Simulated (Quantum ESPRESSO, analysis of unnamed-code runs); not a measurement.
### Vibrations at H_S in Al2ZnS4 (Fd-3m) from displaced atoms (Quantum ESPRESSO)

The cell holds 56 atoms: 16 Al, 8 Zn, 31 S and 1 H. Its edges and angles: a = 9.972 Å, b = 9.972 Å, c = 9.972 Å, α = 90.0°, β = 90.0°, γ = 90.0°. It derives from Al2ZnS4. Nearest the centre at fractional (0.384, 0.616, 0.616): H26 at 0.37 Å, Zn18 at 2.03 Å, Al12 at 2.59 Å, Al1 at 2.60 Å, Al6 at 2.61 Å, S51 at 3.17 Å, S56 at 3.17 Å, S33 at 3.18 Å. The cell carries charge +1.

| Item | Value |
| --- | --- |
| method | Quantum ESPRESSO plane-wave DFT, PBEsol, GBRV 1.5 PBEsol potentials; relaxation of all atoms of a defect supercell at fixed charge in a uniform background (and 2 further levels or steps) |
| program | Quantum ESPRESSO 7.5 and analysis of the unnamed code runs 0.2.0 |
| settings of one run | cutoff 612.256 eV, 205 bands, valence S: 6.0, Al: 3.0, H: 1.0, Zn: 20.0 e, potential kinds S: us, Al: us, H: us, Zn: us |
| cost | 31 runs, 70 min in all on 4 MPI ranks of Arm Neoverse V1, shared host (the runs of this entry) |
| notes | The cell carries charge +1 in a uniform background. The program’s warnings: negative rho. Limits: harmonic modes at zero temperature, one cell at the zone centre, and PBEsol’s own bond lengths, which move frequencies by a few per cent; hydrogen in a bridge or a short hydrogen bond is strongly anharmonic, and modes on the outer displaced atoms depend on the cut. |
| atoms displaced | 5 |
| highest modes | 1272, 519, 515, 371 cm⁻¹ |
| highest mode lies on | H26, share 0.99 |

The highest mode lies at 1272 cm⁻¹, with a share of 0.99 on H26. In the relaxed cell the nearest neighbours of H26 are Zn18 at 1.67 Å, Al12 at 2.78 Å and Al1 at 2.82 Å.

[Hosts, paths, dates, database ids (printed as entryN), source tags and the programs' standing remarks are cut or masked in the printed files.]
